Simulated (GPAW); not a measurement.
**How V absorbs and reflects light**

Aim: the dielectric function of V, and the optical constants that follow from it.

Calculated with GPAW 26.7.0; DFT, PBE, plane-wave PAW (GPAW data sets), scalar-relativistic, RPA, optical limit.

## Step 1: The starting structure

Symmetry: Im-3m, No. 229, cubic system. Conventional cell: a = 3.029 Å, b = 3.029 Å, c = 3.029 Å, α = 90.00°, β = 90.00°, γ = 90.00°. Nearest to V lie 8 V at 2.62 Å.

As a file:

```cif
data_structure
_symmetry_space_group_name_H-M 'P 1'
_symmetry_Int_Tables_number 1
_cell_length_a 2.6229
_cell_length_b 2.6229
_cell_length_c 2.6229
_cell_angle_alpha 109.471
_cell_angle_beta 109.471
_cell_angle_gamma 109.471
_cell_volume 13.89
loop_
_atom_site_label
_atom_site_type_symbol
_atom_site_fract_x
_atom_site_fract_y
_atom_site_fract_z
_atom_site_occupancy
V1 V 0.00000 0.00000 0.00000 1
```

## Step 2: Ground state

First the ground state: is it a metal or has it a gap?

This step: DFT, PBE, plane-wave PAW (GPAW data sets), scalar-relativistic, ground state (GPAW 26.7.0).

gs.py reads:

```python
from ase import Atoms
from ase.dft.bandgap import bandgap
from gpaw import GPAW, PW, FermiDirac

atoms = Atoms(['V'],
              cell=[[-1.514350000000, 1.514350000000, 1.514350000000],
                    [1.514350000000, -1.514350000000, 1.514350000000],
                    [1.514350000000, 1.514350000000, -1.514350000000]],
              scaled_positions=[[0.000000000000, 0.000000000000, 0.000000000000]],
              pbc=[True, True, True])
atoms.calc = GPAW(mode=PW(500), xc='PBE', kpts={'size': (10, 10, 10), 'gamma': True},
                  occupations=FermiDirac(0.05), maxiter=150, txt='gs.txt')
print('energy (eV)', atoms.get_potential_energy())
print('Fermi level (eV)', atoms.calc.get_fermi_level())
print('valence electrons', atoms.calc.get_number_of_electrons())
print('gap (eV)', bandgap(atoms.calc, output=None)[0])
print('direct gap (eV)', bandgap(atoms.calc, direct=True, output=None)[0])
atoms.calc.write('gs.gpw')
```

Command:

```console
$ OMP_NUM_THREADS=1 python gs.py
```

Numbers of over 12 decimals in the logs are rounded to 6 here.

Log:

```text
__  _  _
 | _ |_)|_||  |
 |__||  | ||/\| - 26.7.0

Versions:
  Python: 3.12.14
  ASE:    3.29.0
  Numpy:  2.5.5
  Scipy:  1.18.1
  Libxc:  7.0.0

Input parameters:
  mode=PW(ecut=500.0),
  kpts=MonkhorstPack(size=(10, 10, 10), gamma=True),
  maxiter=150,
  occupations=Occupations(name='fermi-dirac', width=0.05, fixmagmom=False),
  xc=XC(name='PBE')

Diagonalizing LCAO Hamiltonian
Converting LCAO to pw mode

       V

Atoms  # Å, Bohr magnetons
|   | symbol |        x |        y |        z |    initial magnetic moments |
| 0 |      V | 0.000000 | 0.000000 | 0.000000 | ( 0.0000,  0.0000,  0.0000) |

Unit cell  # Å
| periodic |         x |         y |         z |  lengths |     angles |
|      yes | -1.514350 |  1.514350 |  1.514350 | 2.622931 | 109.471221 |
|      yes |  1.514350 | -1.514350 |  1.514350 | 2.622931 | 109.471221 |
|      yes |  1.514350 |  1.514350 | -1.514350 | 2.622931 | 109.471221 |

Number of symmetries: 48
Symmetry operations  # r_c * U_cc + t_c -> r_c
|    | kind |            matrix            |
|  0 |  σ   |  1, 1, 1,  0, 0,-1,  0,-1, 0 |
|  1 |  C4  |  1, 1, 1,  0, 0,-1, -1, 0, 0 |
|  2 |  C2  |  1, 1, 1,  0,-1, 0,  0, 0,-1 |
|  3 |  S6  |  1, 1, 1,  0,-1, 0, -1, 0, 0 |
|  4 |  S6  |  1, 1, 1, -1, 0, 0,  0, 0,-1 |
|  5 |  C4  |  1, 1, 1, -1, 0, 0,  0,-1, 0 |
|  6 |  E   |  1, 0, 0,  0, 1, 0,  0, 0, 1 |
|  7 |  σ   |  1, 0, 0,  0, 1, 0, -1,-1,-1 |
|  8 |  σ   |  1, 0, 0,  0, 0, 1,  0, 1, 0 |
|  9 |  C3  |  1, 0, 0,  0, 0, 1, -1,-1,-1 |
| 10 |  C3  |  1, 0, 0, -1,-1,-1,  0, 1, 0 |
| 11 |  σ   |  1, 0, 0, -1,-1,-1,  0, 0, 1 |
| 12 |  σ   |  0, 1, 0,  1, 0, 0,  0, 0, 1 |
| 13 |  C2  |  0, 1, 0,  1, 0, 0, -1,-1,-1 |
| 14 |  C3  |  0, 1, 0,  0, 0, 1,  1, 0, 0 |
| 15 |  S4  |  0, 1, 0,  0, 0, 1, -1,-1,-1 |
| 16 |  S4  |  0, 1, 0, -1,-1,-1,  1, 0, 0 |
| 17 |  C3  |  0, 1, 0, -1,-1,-1,  0, 0, 1 |
| 18 |  C3  |  0, 0, 1,  1, 0, 0,  0, 1, 0 |
| 19 |  S4  |  0, 0, 1,  1, 0, 0, -1,-1,-1 |
| 20 |  σ   |  0, 0, 1,  0, 1, 0,  1, 0, 0 |
| 21 |  C3  |  0, 0, 1,  0, 1, 0, -1,-1,-1 |
| 22 |  C2  |  0, 0, 1, -1,-1,-1,  1, 0, 0 |
| 23 |  S4  |  0, 0, 1, -1,-1,-1,  0, 1, 0 |
| 24 |  C4  |  0, 0,-1,  1, 1, 1,  0,-1, 0 |
| 25 |  σ   |  0, 0,-1,  1, 1, 1, -1, 0, 0 |
| 26 |  S6  |  0, 0,-1,  0,-1, 0,  1, 1, 1 |
| 27 |  C2  |  0, 0,-1,  0,-1, 0, -1, 0, 0 |
| 28 |  C4  |  0, 0,-1, -1, 0, 0,  1, 1, 1 |
| 29 |  S6  |  0, 0,-1, -1, 0, 0,  0,-1, 0 |
| 30 |  S6  |  0,-1, 0,  1, 1, 1,  0, 0,-1 |
| 31 |  C4  |  0,-1, 0,  1, 1, 1, -1, 0, 0 |
| 32 |  C4  |  0,-1, 0,  0, 0,-1,  1, 1, 1 |
| 33 |  S6  |  0,-1, 0,  0, 0,-1, -1, 0, 0 |
| 34 |  σ   |  0,-1, 0, -1, 0, 0,  1, 1, 1 |
| 35 |  C2  |  0,-1, 0, -1, 0, 0,  0, 0,-1 |
| 36 |  C2  | -1, 0, 0,  1, 1, 1,  0, 0,-1 |
| 37 |  S6  | -1, 0, 0,  1, 1, 1,  0,-1, 0 |
| 38 |  S6  | -1, 0, 0,  0, 0,-1,  1, 1, 1 |
| 39 |  C2  | -1, 0, 0,  0, 0,-1,  0,-1, 0 |
| 40 |  C2  | -1, 0, 0,  0,-1, 0,  1, 1, 1 |
| 41 |  i   | -1, 0, 0,  0,-1, 0,  0, 0,-1 |
| 42 |  S4  | -1,-1,-1,  1, 0, 0,  0, 1, 0 |
| 43 |  C3  | -1,-1,-1,  1, 0, 0,  0, 0, 1 |
| 44 |  C3  | -1,-1,-1,  0, 1, 0,  1, 0, 0 |
| 45 |  σ   | -1,-1,-1,  0, 1, 0,  0, 0, 1 |
| 46 |  S4  | -1,-1,-1,  0, 0, 1,  1, 0, 0 |
| 47 |  C2  | -1,-1,-1,  0, 0, 1,  0, 1, 0 |

BZ-sampling:
  Number of BZ points: 1000
  Number of IBZ points: 47

  Monkhorst-Pack size: [10, 10, 10]
  Monkhorst-Pack shift: [0.05, 0.05, 0.05]

K-points  # in reciprocal-cell coordinates
|     |                                coordinates |     weight |
|   0 | (  0.00000000,   0.00000000,   0.00000000) | 0.00100000 |
|   1 | (  0.10000000,   0.00000000,   0.00000000) | 0.01200000 |
|   2 | (  0.10000000,   0.10000000,  -0.10000000) | 0.00600000 |
|   3 | (  0.20000000,   0.00000000,  -0.10000000) | 0.02400000 |
|   4 | (  0.20000000,   0.00000000,   0.00000000) | 0.01200000 |
|   5 | (  0.20000000,   0.10000000,  -0.10000000) | 0.02400000 |
|   6 | (  0.20000000,   0.20000000,  -0.20000000) | 0.00600000 |
|   7 | (  0.30000000,  -0.10000000,  -0.10000000) | 0.00800000 |
|   8 | (  0.30000000,   0.00000000,  -0.10000000) | 0.04800000 |
|   9 | (  0.30000000,   0.00000000,   0.00000000) | 0.01200000 |
| ... |                                            |            |
|  46 | (  0.50000000,   0.50000000,   0.50000000) | 0.00100000 |

Plane wave coefficients: 370
Cutoff: 500.0 eV

Spin-components: 1 (collinear spins)
Bands:           12
Projectors:      6
Spin-degeneracy: 2
Datatype:        complex128

Parallelization:
  kpt:    1
  domain: 1
  band:   1

Density:
  Valence electrons: 13.0
  Components: 1
  Grid points: [14 14 14]
  Charge: 0.0  # |e|

Potential:
  Grid points: [14 14 14]

species:
  V:
    name:    Vanadium
    id:
    Z:       23.0
    valence: 13
    core:    10
    charge:  0.0  # [|e|]
    compensation charges:
      type: gauss
      rc: 0.37  # [Å]
      lmax: 2
    cutoffs:
      filter: 2.14  # [Å]
      core: 0.96  # [Å]
    projectors
    | kind |    occ | energy [eV] | rcut [Å] |
    |   3s |  2.000 |     -70.222 |    1.254 |
    |   4s |  2.000 |      -4.702 |    1.254 |
    |   3p |  6.000 |     -44.043 |    1.281 |
    |   4p |  0.000 |      -1.444 |    1.281 |
    |   3d |  3.000 |      -5.164 |    1.169 |
    |    d |        |      22.047 |    1.169 |

    Using partial waves for V as LCAO basis

Reference energy: -25820.495562  # eV

eigensolver:
  PPCG
  Converge bands: occupied
  niter=2

density mixing:
  MSR1-Mixer
  Pratt-step length: 0.05
  Maximum mixing coefficient: 0.75
  Old densities: 10
  SVD Regularization: 0.005
  Good broyden scale: 1.0
  Trust region scale: 1.0
  Backstep threshold: 4.0
  History deletion threshold: 6.0
  Fourier metric: weight=20.0, sigma=0.015

occupation numbers:
  Fermi-Dirac:
    width: 0.0500  # eV

poisson solver:
  ecut: 4000.0  # eV

xc functional:
  name: PBE with 2 nearest neighbor stencil

convergence criteria:
- Maximum [total energy] change in last 3 cyles: 0.0005 eV / valence electron
- Maximum integral of absolute [dens]ity change: 0.0001 electrons / valence electron
- Maximum integral of absolute [eigenst]ate change: 4e-08 eV^2 / valence electron
maximum number of iterations: 150

SCF iterations
|iter     |      energy | eigst |  dens |
|iter:   1||   -8.882525 | +0.46 |       |
|iter:   2||   -8.780683 | -1.91 | -1.20 |
|iter:   3||   -8.496266 | -1.30 | -1.26 |
|iter:   4||   -8.503504 | -3.48 | -2.12 |
|iter:   5||   -8.507584 | -3.90 | -2.34 |
|iter:   6||   -8.507583c| -5.98 | -3.66 |
|iter:   7||   -8.507595c| -6.59 | -3.81 |
|iter:   8||   -8.507594c| -8.54c| -4.91c|

Converged in 8 steps
SCF loop duration: 3.005 s (0.376 s/step)
Energy contributions relative to reference atoms: (reference = -25820.495562)

Energy contributions:
  Kinetic:          -3.347638
  Coulomb:           2.178380
  Zero:              0.144740
  External:          0.000000
  Xc:               -7.476287
  Entropy:          -0.013577
  Spinorbit:         0.000000
  ----------------------------
  Free energy:      -8.514382
  Extrapolated:     -8.507594

dipole moment: (-3.668628, -3.668628, -3.668628)  # |e|*Ang

Fermi level: 9.113
Eigenvalues  # (at kpt = [0.000, 0.000, 0.000])
| band index |      eig [eV] | occ [0-2] |
|          0 |       -54.686 |     2.000 |
|          1 |       -28.051 |     2.000 |
|          2 |       -28.051 |     2.000 |
|          3 |       -28.051 |     2.000 |
|          4 |         2.626 |     2.000 |
|          5 |         9.505 |     0.001 |
|          6 |         9.505 |     0.001 |
|          7 |         9.505 |     0.001 |
|          8 |        11.415 |     0.000 |
|          9 |        11.415 |     0.000 |
|         10 |        35.925 |     0.000 |
|         11 |        35.925 |     0.000 |

No gap
No difference between direct/indirect transitions

--- standard output ---
energy (eV) -8.507594
Fermi level (eV) 9.112629
valence electrons 13.0
gap (eV) 0.0
direct gap (eV) 0.0
```

Run time: 4.8 s. Hardware: 1 thread of Arm Neoverse V2, shared host; peak memory 0.12 GiB.

This run has no spin polarisation, although V can carry a moment.

This step gave:

```
energy       : -8.508 eV
Fermi energy : 9.113 eV
electrons    : 13
```

There are states at the Fermi level within the smearing, so the occupations stay smeared and the carriers get a Drude term.

## Step 3: Bands for the response

The response needs many more empty bands than the density does.

This step: DFT, PBE, plane-wave PAW (GPAW data sets), scalar-relativistic, bands at fixed density (GPAW 26.7.0).

nscf.py reads:

```python
from ase.dft.bandgap import bandgap
from gpaw import GPAW, FermiDirac

calc = GPAW('gs.gpw').fixed_density(kpts={'size': (20, 20, 20), 'gamma': True}, nbands=27, convergence={'bands': 21},
                                    occupations=FermiDirac(0.05), txt='nscf.txt')
print('gap (eV)', bandgap(calc, output=None)[0])
print('direct gap (eV)', bandgap(calc, direct=True, output=None)[0])
print('top band over the Fermi level (eV)', min(calc.get_eigenvalues(kpt=k)[20] for k in range(len(calc.get_ibz_k_points()))) - calc.get_fermi_level())
calc.write('full.gpw', mode='all')
```

Command:

```console
$ OMP_NUM_THREADS=1 python nscf.py
```

Log:

```text
Diagonalizing LCAO Hamiltonian
Converting LCAO to pw mode
convergence criteria:
- Maximum integral of absolute [eigenst]ate change: 4e-08 eV^2 / valence electron
maximum number of iterations: 150

SCF iterations
|iter     |      energy | eigst |  dens |
|iter:   1||             | +2.98 |       |
|iter:   2||             | +0.73 |       |
|iter:   3||             | -1.43 |       |
|iter:   4||             | -3.78 |       |
|iter:   5||             | -5.89 |       |
|iter:   6||             | -7.50c|       |
SCF steps: 6
  __  _  _
 | _ |_)|_||  |
 |__||  | ||/\| - 26.7.0

Versions:
  Python: 3.12.14
  ASE:    3.29.0
  Numpy:  2.5.5
  Scipy:  1.18.1
  Libxc:  7.0.0

Input parameters:
  mode=PW(ecut=500.0),
  convergence={'bands': 21},
  gpts=array([14, 14, 14]),
  kpts=MonkhorstPack(size=(20, 20, 20), gamma=True),
  maxiter=150,
  nbands=27,
  occupations=Occupations(name='fermi-dirac', width=0.05, fixmagmom=False),
  parallel={},
  xc=XC(name='PBE')

--- standard output ---
gap (eV) 0.0
direct gap (eV) 0.0
top band over the Fermi level (eV) 31.243118
```

Elapsed: 26 s, on 1 thread; peak memory 0.18 GiB.

## Step 4: Dielectric function, RPA

Transitions between filled and empty bands, summed over the zone, give the optical response, so mesh, band count and broadening shape it.

The induced potential is part of this response.

This step: DFT, PBE, plane-wave PAW (GPAW data sets), scalar-relativistic, RPA, optical limit (GPAW 26.7.0).

df.py reads:

```python
from gpaw.response.df import DielectricFunction

df = DielectricFunction('full.gpw', frequencies={'type': 'nonlinear', 'domega0': 0.03, 'omega2': 8},
                        ecut=50,
                        eta=0.15,
                        nbands=21,
                        rate=0.05,
                        txt='df.txt')
for direction in ['x']:
    df.get_dielectric_function(xc='RPA', direction=direction, filename=f'df_{direction}.csv')
```

Command:

```console
$ OMP_NUM_THREADS=1 python df.py
```

Log:

```text
Using integrator: PointIntegrator
NonLinearFrequencyDescriptor(from 0.000 to 113.258 eV, 551 points)
Nonperiodic BCs:  [False False False]
Using integrator: PointIntegrator
NonLinearFrequencyDescriptor(from 0.000 to 113.258 eV, 551 points)
Nonperiodic BCs:  [False False False]
Using integrator: PointIntegrator

Calculating chi0 body with:
    Ground state adapter containing:
    Number of spins: 1
    Number of kpoints: 8000
    Number of irreducible kpoints: 256
    Number of completely occupied states: 5
    Number of partially occupied states: 8

    Linear response parametrization:
    q_c: [0.0, 0.0, 0.0]
    Number of frequency points: 551
    Planewave cutoff: 50.0
    Number of bands: 21
    Number of planewaves: 13
    Broadening (eta): 0.15

Integrating chi0 body.

Symmetries of q_c:
    Direct symmetries (Uq -> q): 48
    Indirect symmetries (TUq -> q): 0
In total 48 allowed symmetries.

256 groups of equivalent kpoints. 96.8% reduction.

Integral kind: spectral function

Calculating chi0 optical extensions with:
    Ground state adapter containing:
    Number of spins: 1
    Number of kpoints: 8000
    Number of irreducible kpoints: 256
    Number of completely occupied states: 5
    Number of partially occupied states: 8

    Linear response parametrization:
    Number of frequency points: 551
    Planewave cutoff: 50.0
    Number of bands: 21
    Number of planewaves: 13
    Broadening (eta): 0.15
Integrating chi0 head and wings.

Symmetries of q_c:
    Direct symmetries (Uq -> q): 48
    Indirect symmetries (TUq -> q): 0
In total 48 allowed symmetries.

256 groups of equivalent kpoints. 96.8% reduction.

Integral kind: spectral function wings

Calculating drude chi0 with:
    Number of frequency points:551
    Plasma frequency decay rate: 0.05 eV

    Ground state adapter containing:
    Number of spins: 1
    Number of kpoints: 8000
    Number of irreducible kpoints: 256
    Number of completely occupied states: 5
    Number of partially occupied states: 8

Symmetries of q_c:
    Direct symmetries (Uq -> q): 48
    Indirect symmetries (TUq -> q): 0
In total 48 allowed symmetries.

256 groups of equivalent kpoints. 96.8% reduction.

Integral kind: intraband
Plasma frequency:
[[6.73-0.j 0.  +0.j 0.  +0.j]
 [0.  +0.j 6.73-0.j 0.  -0.j]
 [0.  +0.j 0.  -0.j 6.73-0.j]]
```

The job ended after 8.2 s (1 thread; peak memory 0.19 GiB).

Read-outs, printed or worked out from the files:

| Quantity | Value |
| --- | --- |
| centre of weight of the strongest loss peak in the window | 9.600 eV |

Sum at mesh points, not converged in k. Im ε, E ∥ x against photon energy; read off at these points:

| photon energy (eV) | Im ε, E ∥ x |
| --- | --- |
| 0.500 | 41.4 |
| 0.750 | 18.4 |
| 1.000 | 12.6 |
| 1.250 | 11.7 |
| 1.500 | 13.1 |
| 1.750 | 17.3 |
| 2.000 | 18.2 |
| 2.250 | 16.8 |
| 2.500 | 20.0 |
| 2.750 | 22.2 |
| 3.000 | 26.6 |
| 3.139 | 27.5 |
| 3.250 | 27.2 |
| 3.500 | 23.0 |
| 3.750 | 18.6 |
| 4.000 | 13.7 |
| 4.250 | 10.2 |
| 4.500 | 7.45 |
| 4.750 | 5.94 |
| 5.000 | 4.96 |
| 5.250 | 4.23 |
| 5.500 | 3.65 |
| 5.750 | 3.48 |
| 6.000 | 3.60 |
| 6.250 | 5.39 |
| 6.387 | 6.00 |
| 6.500 | 5.86 |
| 6.750 | 4.68 |
| 7.000 | 3.33 |
| 7.250 | 2.97 |
| 7.500 | 2.36 |
| 7.750 | 1.91 |
| 8.000 | 1.70 |
| 8.250 | 1.34 |
| 8.500 | 1.18 |
| 8.750 | 0.942 |
| 9.000 | 0.857 |
| 9.250 | 0.713 |
| 9.500 | 0.643 |
| 9.750 | 0.914 |
| 10.000 | 1.66 |
| 10.250 | 1.53 |
| 10.500 | 1.63 |
| 10.750 | 1.82 |
| 11.000 | 1.56 |
| 11.250 | 1.62 |
| 11.500 | 1.61 |
| 11.750 | 1.96 |
| 12.000 | 2.18 |
| 12.250 | 2.16 |
| 12.500 | 1.90 |
| 12.750 | 1.97 |
| 13.000 | 1.73 |
| 13.250 | 1.74 |
| 13.500 | 1.66 |
| 13.750 | 1.55 |

(Part 1 of 2 ends here.)

[Machine, clock and banner lines and Python warnings are left out of the logs.]

[Logs are printed without paths, hosts, clocks, repeated set-up lines and the standing remarks that a program may print on its own settings, such as how far it seeks lower states.]

[Hosts, paths, dates, database ids (printed as entryN), source tags and the programs' standing remarks are cut or masked in the printed files.]
